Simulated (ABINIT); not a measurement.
# Mg2Si (Fm-3m): G0W0 with ABINIT, start to end, part 2 of 3

Aim: the G0W0 gap of Mg2Si (Fm-3m) on LDA, step by step.

ABINIT 10.8.3; LDA and many-body steps on it, plane waves. Known limits of the many-body steps: not at the basis limit; mesh may overstate the screening; coarse k mesh.

So far. Step 2 (Ground state): The gap is indirect, with the least direct gap 1.56 eV higher.

### Step 3. Bands along the symmetry lines

Level of this step: DFT, LDA, plane waves, norm-conserving pseudopotentials (ABINIT).

Levels along a band path, at the cheap level, show where the edges lie and whether the meshes to come will hold them.

File run.abi:

```
acell 3*1.0 Angstrom
rprim 
  -0.000000000000 3.175000000000 3.175000000000
  3.175000000000 -0.000000000000 3.175000000000
  3.175000000000 3.175000000000 -0.000000000000
ntypat 2
znucl 12 14
natom 3
typat 1 1 2
xred 
  0.250000000000 0.250000000000 0.250000000000
  0.750000000000 0.750000000000 0.750000000000
  0.000000000000 0.000000000000 0.000000000000
pp_dirpath "pseudos"
pseudos "Mg.upf, Si.upf"
ecut 38
iscf -2
irdden 1
kptopt 0
nkpt 50
kpt 
  0.00000000 0.00000000 0.00000000
  0.06250000 0.00000000 0.06250000
  0.12500000 0.00000000 0.12500000
  0.18750000 0.00000000 0.18750000
  0.25000000 0.00000000 0.25000000
  0.31250000 0.00000000 0.31250000
  0.37500000 0.00000000 0.37500000
  0.43750000 0.00000000 0.43750000
  0.50000000 0.00000000 0.50000000
  0.51562500 0.03125000 0.51562500
  0.53125000 0.06250000 0.53125000
  0.54687500 0.09375000 0.54687500
  0.56250000 0.12500000 0.56250000
  0.57812500 0.15625000 0.57812500
  0.59375000 0.18750000 0.59375000
  0.60937500 0.21875000 0.60937500
  0.62500000 0.25000000 0.62500000
  0.37500000 0.37500000 0.75000000
  0.32812500 0.32812500 0.65625000
  0.28125000 0.28125000 0.56250000
  0.23437500 0.23437500 0.46875000
  0.18750000 0.18750000 0.37500000
  0.14062500 0.14062500 0.28125000
  0.09375000 0.09375000 0.18750000
  0.04687500 0.04687500 0.09375000
  0.00000000 0.00000000 0.00000000
  0.06250000 0.06250000 0.06250000
  0.12500000 0.12500000 0.12500000
  0.18750000 0.18750000 0.18750000
  0.25000000 0.25000000 0.25000000
  0.31250000 0.31250000 0.31250000
  0.37500000 0.37500000 0.37500000
  0.43750000 0.43750000 0.43750000
  0.50000000 0.50000000 0.50000000
  0.50000000 0.46875000 0.53125000
  0.50000000 0.43750000 0.56250000
  0.50000000 0.40625000 0.59375000
  0.50000000 0.37500000 0.62500000
  0.50000000 0.34375000 0.65625000
  0.50000000 0.31250000 0.68750000
  0.50000000 0.28125000 0.71875000
  0.50000000 0.25000000 0.75000000
  0.50000000 0.21875000 0.71875000
  0.50000000 0.18750000 0.68750000
  0.50000000 0.15625000 0.65625000
  0.50000000 0.12500000 0.62500000
  0.50000000 0.09375000 0.59375000
  0.50000000 0.06250000 0.56250000
  0.50000000 0.03125000 0.53125000
  0.50000000 0.00000000 0.50000000
istwfk *1
nband 22
nbdbuf 5
tolwfr 1e-07
nstep 50
prtwf 0
prtvol 0
indata_prefix "in"
outdata_prefix "out"
tmpdata_prefix "tmp"
```

Command:

```bash
$ OMP_NUM_THREADS=1 mpirun -n 4 abinit run.abi > log
```

Numbers of over 12 decimals in the logs are rounded to 6 here.

The log of the run:

```text
.Version 10.8.3 of ABINIT. v10.8.2 released Aug 2026.

 Symmetries : space group Fm -3 m (#225); Bravais cF (face-center cubic)
[... echo of the input left out ...]
== DATASET  1 ==================================================================
-   mpi_nproc: 4, omp_nthreads: 1 (-1 if OMP is not activated)

--- !DatasetInfo
iteration_state: {dtset: 1, }
dimensions: {natom: 3, nkpt: 50, mband: 22, nsppol: 1, nspinor: 1, nspden: 1, mpw: 4909, }
cutoff_energies: {ecut:  38.0, pawecutdg:  -1.0, }
electrons: {nelect:   2.40000000E+01, charge:   0.00000000E+00, occopt:   1.00000000E+00, tsmear:   1.00000000E-02, }

 Real(R)+Recip(G) space primitive vectors, cartesian coordinates (Bohr,Bohr^-1):
 R(1)=  0.0000000  5.9998804  5.9998804  G(1)= -0.0833350  0.0833350  0.0833350
 R(2)=  5.9998804  0.0000000  5.9998804  G(2)=  0.0833350 -0.0833350  0.0833350
 R(3)=  5.9998804  5.9998804  0.0000000  G(3)=  0.0833350  0.0833350 -0.0833350
 Unit cell volume ucvol=  4.3197418E+02 bohr^3
 Angles (23,13,12)=  6.00000000E+01  6.00000000E+01  6.00000000E+01 degrees

 getcut: wavevector=  0.0000  0.0000  0.0000  ngfft=  48  48  48
         ecut(hartree)=     38.000   => boxcut(ratio)=   2.03858

--- Pseudopotential description ------------------------------------------------
- Mg Generated using ONCVPSP code by D. R. Hamann
- 12.00000  10.00000  180309                  znucl, zion, pspdat
12 -1012 1 -1 1510                            pspcod,pspxc,lmax,lloc,mmax
     nproj     2     2     0
  pspatm : epsatm=    9.23542517
         --- l  ekb(1:nproj) -->
             0    2.239033   -0.828749
             1   -6.545315   -2.523783
 pspatm: atomic psp has been read  and splines computed

- Si Generated using ONCVPSP code by D. R. Hamann
- 14.00000   4.00000  180309                  znucl, zion, pspdat
12 -1012 2 -1 1510                            pspcod,pspxc,lmax,lloc,mmax
     nproj     2     2     2
  pspatm : epsatm=    6.67003958
         --- l  ekb(1:nproj) -->
             0    5.565958    0.856966
[...]
pspatm: atomic psp has been read  and splines computed

--------------------------------------------------------------------------------

================================================================================
 prteigrs : about to open file out_EIG
 Non-SCF case, kpt    1 (  0.00000  0.00000  0.00000), residuals and eigenvalues=
  1.62E-08  2.45E-08  9.05E-09  5.14E-08  6.78E-08  8.82E-09  1.60E-08  4.36E-08
  1.79E-08  2.72E-08  3.60E-08  2.10E-08  2.14E-08  2.74E-08  2.28E-08  7.93E-08
  1.29E-08  1.89E-08  3.48E-08  2.01E-08  7.60E-08  1.85E-07
 -2.6173E+00 -2.6171E+00 -1.4205E+00 -1.4205E+00 -1.4205E+00 -1.4199E+00
 -1.4199E+00 -1.4199E+00 -1.8449E-01  1.5124E-01  1.5124E-01  1.5124E-01
[...]
3.7926E-01  4.1596E-01  4.1596E-01  4.1596E-01
 Non-SCF case, kpt    2 (  0.06250  0.00000  0.06250), residuals and eigenvalues=
[...]
3.8856E-01  4.1926E-01  4.1926E-01  4.3589E-01
 Non-SCF case, kpt    3 (  0.12500  0.00000  0.12500), residuals and eigenvalues=
[...]
4.1275E-01  4.2928E-01  4.2928E-01  4.6396E-01
[...]
Non-SCF case, kpt   49 (  0.50000  0.03125  0.53125), residuals and eigenvalues=
[...]
Non-SCF case, kpt   50 (  0.50000  0.00000  0.50000), residuals and eigenvalues=
[...]
--- !ResultsGS
iteration_state: {dtset: 1, }
comment   : Summary of ground state results
lattice_vectors:
- [ -0.0000000,   5.9998804,   5.9998804, ]
- [  5.9998804,  -0.0000000,   5.9998804, ]
- [  5.9998804,   5.9998804,  -0.0000000, ]
lattice_lengths: [   8.48511,    8.48511,    8.48511, ]
lattice_angles: [ 60.000,  60.000,  60.000, ] # degrees, (23, 13, 12)
lattice_volume:   4.3197418E+02
convergence: {deltae:  0.000E+00, res2:  0.000E+00, residm:  9.902E-08, diffor:  0.000E+00, }
etotal    :  -1.22838679E+02
entropy   :   0.00000000E+00
fermie    :   1.51242245E-01
cartesian_stress_tensor: null
pressure_GPa: null
xred      :
- [  2.5000E-01,   2.5000E-01,   2.5000E-01, Mg]
- [  7.5000E-01,   7.5000E-01,   7.5000E-01, Mg]
- [  0.0000E+00,   0.0000E+00,   0.0000E+00, Si]
cartesian_forces: null
force_length_stats: {min: null, max: null, mean: null, }

 Integrated electronic density in atomic spheres:
 ------------------------------------------------
 Atom  Sphere_radius  Integrated_density
[...]
================================================================================

 ----iterations are completed or convergence reached----

 Mean square residual over all n,k,spin=   36.498E-09; max=  99.023E-09
 reduced coordinates (array xred) for    3 atoms
[...]
0.750000000000      0.750000000000      0.750000000000
       0.000000000000      0.000000000000      0.000000000000

 cartesian coordinates (angstrom) at end:
[...]
2      4.762500     4.762500     4.762500
    3      0.000000     0.000000     0.000000
 length scales=  1.889726125908  1.889726125908  1.889726125908 bohr
              =  1.000000000000  1.000000000000  1.000000000000 angstroms
 prteigrs : about to open file out_EIG
 Eigenvalues (hartree) for nkpt=  50  k points:
 kpt#   1, nband= 22, wtk=  1.00000, kpt=  0.0000  0.0000  0.0000 (reduced coord)
[...]
kpt#   2, nband= 22, wtk=  1.00000, kpt=  0.0625  0.0000  0.0625 (reduced coord)
[...]
kpt#   3, nband= 22, wtk=  1.00000, kpt=  0.1250  0.0000  0.1250 (reduced coord)
[...]
kpt#  49, nband= 22, wtk=  1.00000, kpt=  0.5000  0.0313  0.5313 (reduced coord)
[...]
0.44036    0.45785    0.47477    0.49824    0.50421    0.54889
 kpt#  50, nband= 22, wtk=  1.00000, kpt=  0.5000  0.0000  0.5000 (reduced coord)
  -2.61721   -2.61717   -1.42059   -1.42051   -1.42051   -1.41984   -1.41984   -1.41978
  -0.11118   -0.01332    0.07934    0.07934    0.15705    0.16223    0.43883    0.43883
   0.45776    0.45776    0.46877    0.48696    0.49878    0.54475

== END DATASET(S) ==============================================================
================================================================================

 -outvars: echo values of variables after computation  --------
            nband          22
             nkpt          50
          spgroup         225
 [... the other variables as echoed above ...]

 Calculation completed.
```

The job ended after 16 s (4 MPI ranks of Arm Neoverse V1, shared host; peak memory 0.35 GiB).

This step gave:

* gap: 0.1581 eV
* k of the valence top: 0, 0, 0
* k of the conduction bottom: 0.5, 0, 0.5
* least direct gap: 1.714 eV

The gap is 0.158 eV, as in the run before at this level.

The electronic bands at the labelled points (eV, zero at the top of the highest filled band):

| point | band 9 | band 10 | band 11 | band 12 | band 13 | band 14 | band 15 | band 16 |
| --- | --- | --- | --- | --- | --- | --- | --- | --- |
| Γ | -9.14 | 0.00 | 0.00 | 0.00 | 1.71 | 2.50 | 2.50 | 2.50 |
| halfway | -8.41 | -2.46 | -1.26 | -1.26 | 1.12 | 1.74 | 4.73 | 4.73 |
| X | -7.14 | -4.48 | -1.96 | -1.96 | 0.16 | 0.30 | 7.83 | 7.83 |
| halfway | -7.13 | -4.37 | -2.62 | -1.87 | 0.32 | 1.19 | 6.99 | 7.18 |
| U | -7.16 | -4.05 | -3.47 | -1.64 | 0.62 | 2.92 | 5.82 | 5.97 |
| jump to K | -7.16 | -4.05 | -3.47 | -1.64 | 0.62 | 2.92 | 5.82 | 5.97 |
| halfway | -8.34 | -2.93 | -1.99 | -0.39 | 2.28 | 3.29 | 3.40 | 3.72 |
| Γ | -9.14 | 0.00 | 0.00 | 0.00 | 1.71 | 2.50 | 2.50 | 2.50 |
| halfway | -8.59 | -2.82 | -0.44 | -0.44 | 1.53 | 2.97 | 2.97 | 4.72 |
| L | -7.70 | -4.79 | -0.71 | -0.71 | 1.12 | 2.51 | 2.51 | 4.91 |
| halfway | -7.44 | -4.41 | -2.52 | -1.48 | 2.11 | 2.31 | 4.45 | 5.00 |
| W | -7.09 | -3.64 | -3.64 | -2.67 | 2.65 | 3.48 | 3.48 | 3.83 |
| halfway | -7.12 | -4.26 | -2.69 | -2.38 | 1.13 | 1.41 | 5.80 | 5.93 |
| X | -7.14 | -4.48 | -1.96 | -1.96 | 0.16 | 0.30 | 7.83 | 7.83 |

The electronic bands as a text plot (rows in eV, shown from -8.0 to 3.9 only):

```
    3.7 |                     +++++++                +   ++
    3.2 |  ++             +     +++      ++++       +    + +
    2.7 |+++++           +       ++++++++++  +++++++   +++++
    2.2 | +++                   ++++++  +++         +++++   +
    1.7 |+   +++        +     ++      ++   ++       +
    1.2 |     ++++     +   +++               +++++++         ++
    0.7 |       +++   +  ++                                   ++
    0.2 |*         ++++++          ******                       +
   -0.3 | ***                   ***  *  *******
   -0.8 |  ***              ****   **          ******
   -1.3 |     **           *     ****    **         ***
   -1.8 |    *  ***********     *          *         * *        *
   -2.3 |     **      *          **                   * **   ***
   -2.8 |              **     ***           *          *  ****
   -3.3 |       **       ** ****                        *  **
   -3.8 |         *        ***               **         *****
   -4.3 |          ********                    *      **     ****
   -4.8 |                                       ******
   -5.3 |
   -5.8 |
   -6.3 |
   -6.8 |
   -7.3 |          *********                          ***********
   -7.8 |         *         ****                ******
         Γ           X  U|K            Γ         L        W     X
```

### Step 4. Empty states on the mesh, 4×4×4 mesh, 328 bands

The sums over transitions need many empty states on a uniform mesh; this step solves for them.

File run.abi:

```
acell 3*1.0 Angstrom
rprim 
  -0.000000000000 3.175000000000 3.175000000000
  3.175000000000 -0.000000000000 3.175000000000
  3.175000000000 3.175000000000 -0.000000000000
ntypat 2
znucl 12 14
natom 3
typat 1 1 2
xred 
  0.250000000000 0.250000000000 0.250000000000
  0.750000000000 0.750000000000 0.750000000000
  0.000000000000 0.000000000000 0.000000000000
pp_dirpath "pseudos"
pseudos "Mg.upf, Si.upf"
ecut 38
ngkpt 4 4 4
nshiftk 1
shiftk 0 0 0
kptopt 1
chksymbreak 0
irdden 1
istwfk *1
nband 328
prtvol 0
optdriver 6
gwr_task "HDIAGO"
paral_kgb 0
occopt 1
indata_prefix "in"
outdata_prefix "out"
tmpdata_prefix "tmp"
```

The log of the run:

```text
[banner, memory and clock lines left out]
.Version 10.8.3 of ABINIT. v10.8.2 released Aug 2026.

 Symmetries : space group Fm -3 m (#225); Bravais cF (face-center cubic)
[... echo of the input left out ...]
== DATASET  1 ==================================================================
-   mpi_nproc: 4, omp_nthreads: 1 (-1 if OMP is not activated)

--- !DatasetInfo
iteration_state: {dtset: 1, }
dimensions: {natom: 3, nkpt: 8, mband: 328, nsppol: 1, nspinor: 1, nspden: 1, mpw: 4909, }
cutoff_energies: {ecut:  38.0, pawecutdg:  -1.0, }
electrons: {nelect:   2.40000000E+01, charge:   0.00000000E+00, occopt:   1.00000000E+00, tsmear:   1.00000000E-02, }

.Using double precision arithmetic; gwpc =  8

- Reading GS density from: in_DEN

--- Pseudopotential description ------------------------------------------------
- Mg Generated using ONCVPSP code by D. R. Hamann
- 12.00000  10.00000  180309                  znucl, zion, pspdat
12 -1012 1 -1 1510                            pspcod,pspxc,lmax,lloc,mmax
     nproj     2     2     0
  pspatm : epsatm=    9.23542517
         --- l  ekb(1:nproj) -->
             0    2.239033   -0.828749
             1   -6.545315   -2.523783
 pspatm: atomic psp has been read  and splines computed

- Si Generated using ONCVPSP code by D. R. Hamann
- 14.00000   4.00000  180309                  znucl, zion, pspdat
12 -1012 2 -1 1510                            pspcod,pspxc,lmax,lloc,mmax
     nproj     2     2     2
  pspatm : epsatm=    6.67003958
         --- l  ekb(1:nproj) -->
             0    5.565958    0.856966
             1    2.726111    0.629828
             2   -2.124804   -0.444604
 pspatm: atomic psp has been read  and splines computed

   6.03381358E+02                                ecore*ucvol(ha*bohr**3)

 Total charge density [el/Bohr^3]
)     Maximum=    3.3706E+00  at reduced coord.    0.7292    0.7708    0.7917
)     Minimum=    1.2925E-03  at reduced coord.    0.0000    0.0000    0.0000
   Integrated=    2.4000E+01

 === KS gaps after direct diagonalization ===
 Indirect band gap semiconductor
 Fundamental gap:     0.158 (eV)
   VBM:     4.116 (eV) at k: [ 0.0000E+00,  0.0000E+00,  0.0000E+00]
   CBM:     4.274 (eV) at k: [ 5.0000E-01,  5.0000E-01,  0.0000E+00]
 Direct gap:         1.713 (eV) at k: [ 0.0000E+00,  0.0000E+00,  0.0000E+00]

== END DATASET(S) ==============================================================

 -outvars: echo values of variables after computation  --------
           etotal      0.0000000000E+00
            nband         328
             nkpt           8
          spgroup         225
 [... the other variables as echoed above ...]

 Calculation completed.
```

The job ended after 2.4 min (4 MPI ranks; peak memory 5.3 GiB).

This step gave:

```yaml
gap: 0.1581 eV
k_of_the_valence_top: 0, 0, 0
k_of_the_conduction_bottom: 0.5, 0.5, 0
least_direct_gap: 1.713 eV
k_points_computed: 8
lowest_point_of_the_top_converged_band_above_the_valence_top: 152.6512 eV
```

On this mesh the gap is 0.158 eV.

### Step 5. Screening, 4×4×4 mesh, 320 bands, screening to 244.9 eV

The RPA dielectric matrix is built and inverted for each q.

This step: RPA screening on LDA, plane waves, norm-conserving pseudopotentials.

run.abi, as its differences from that of step 4:

```diff
@@ -21,10 +21,11 @@
 chksymbreak 0
-irdden 1
 istwfk *1
-nband 328
-prtvol 0
-optdriver 6
-gwr_task "HDIAGO"
-paral_kgb 0
 occopt 1
+irdwfk 1
+optdriver 3
+nband 320
+ecuteps 9
+inclvkb 2
+awtr 1
+symchi 1
 indata_prefix "in"
```

The log of the run:

```text
.Version 10.8.3 of ABINIT. v10.8.2 released Aug 2026.

 Symmetries : space group Fm -3 m (#225); Bravais cF (face-center cubic)
[... echo of the input left out ...]
== DATASET  1 ==================================================================
-   mpi_nproc: 4, omp_nthreads: 1 (-1 if OMP is not activated)

--- !DatasetInfo
iteration_state: {dtset: 1, }
dimensions: {natom: 3, nkpt: 8, mband: 320, nsppol: 1, nspinor: 1, nspden: 1, mpw: 4909, }
cutoff_energies: {ecut:  38.0, pawecutdg:  -1.0, }
electrons: {nelect:   2.40000000E+01, charge:   0.00000000E+00, occopt:   1.00000000E+00, tsmear:   1.00000000E-02, }

 SCREENING: Calculation of the susceptibility and dielectric matrices

 Based on a program developped by R.W. Godby, V. Olevano, G. Onida, and L. Reining.
 Incorporated in ABINIT by V. Olevano, G.-M. Rignanese, and M. Torrent.
.Using double precision arithmetic ; gwpc =  8

[... cell and pseudopotentials left out ...]
--------------------------------------------------------------------------------

 ==== K-mesh for the wavefunctions ====
 Number of points in the irreducible wedge :     8
[... list of points left out ...]
 Together with 48 symmetry operations and time-reversal symmetry
 yields    64 points in the full Brillouin Zone.

 ==== Q-mesh for the screening function ====
 Number of points in the irreducible wedge :     8
[... list of points left out ...]
 Together with 48 symmetry operations and time-reversal symmetry
 yields    64 points in the full Brillouin Zone.

 setmesh: FFT mesh size selected  =    36x   36x   36
          total number of points  =        46656

 vcoul_init : cutoff-mode = AUXILIARY_FUNCTION
 q-points for optical limit:   1
     1)      0.000010    0.000020    0.000030

- screening: taking advantage of time-reversal symmetry
- Maximum band index for partially occupied states nbvw = 12
- Remaining bands to be divided among processors   nbcw = 308
- Number of bands treated by each node ~77

 Number of electrons calculated from density =   24.0000; Expected =   24.0000
 average of density, n =  0.055559
 r_s =    1.6257
 omega_plasma =   22.7370 [eV]

 calculating chi0 at frequencies [eV] :
  1    0.000000E+00    0.000000E+00
  2    0.000000E+00    2.273696E+01

--------------------------------------------------------------------------------
  q-point number  1        q = ( 0.000000, 0.000000, 0.000000) [r.l.u.]
--------------------------------------------------------------------------------
[... chi0 elements left out ...]
 For q-point:  0.000010 0.000020 0.000030
  dielectric constant =  30.8937
  dielectric constant without local fields =  35.1127

  Average fulfillment of the sum rule on Im[epsilon] for q-point    1 :     80.30  [%]
[... wings left out ...]
  q-point number  2        q = ( 0.250000, 0.000000, 0.000000) [r.l.u.]
--------------------------------------------------------------------------------
[... chi0 elements left out ...]
  Average fulfillment of the sum rule on Im[epsilon] for q-point    2 :     85.32  [%]

 [... 6 further q-points ...]
```

Wall time 4 min (4 MPI ranks); peak memory 2.8 GiB; 16 min of CPU time.

This step gave:

* ε∞ with local fields, on this mesh, along the program's q direction: 30.89
* the same without local fields: 35.11
* plasma frequency: 22.74 eV
* plane waves in the screening matrix: 537

Local fields lower ε∞ by 12 %.

(Part 2 of 3 ends here.)

[Paths, hosts, dates, memory and timing lines, banners, echoed tables and standing remarks are left out of the program output.]

[Logs are printed without paths, hosts, clocks, repeated set-up lines and the standing remarks that a program may print on its own settings, such as how far it seeks lower states.]

[Runs of the session that timed out or met a known fault of the program may be left out.]

[Hosts, paths, dates, database ids (printed as entryN), source tags and the programs' standing remarks are cut or masked in the printed files.]

[G0W0 gaps are taken among the corrected bands and points alone; a level outside them can change the order at an edge.]

[Where the unnamed code stands beside ABINIT at settings called matched, ABINIT's density can come from a denser mesh and the files from another edition; pairs whose starting gaps differed by over 0.03 eV were left out, so agreement reads better than it is.]
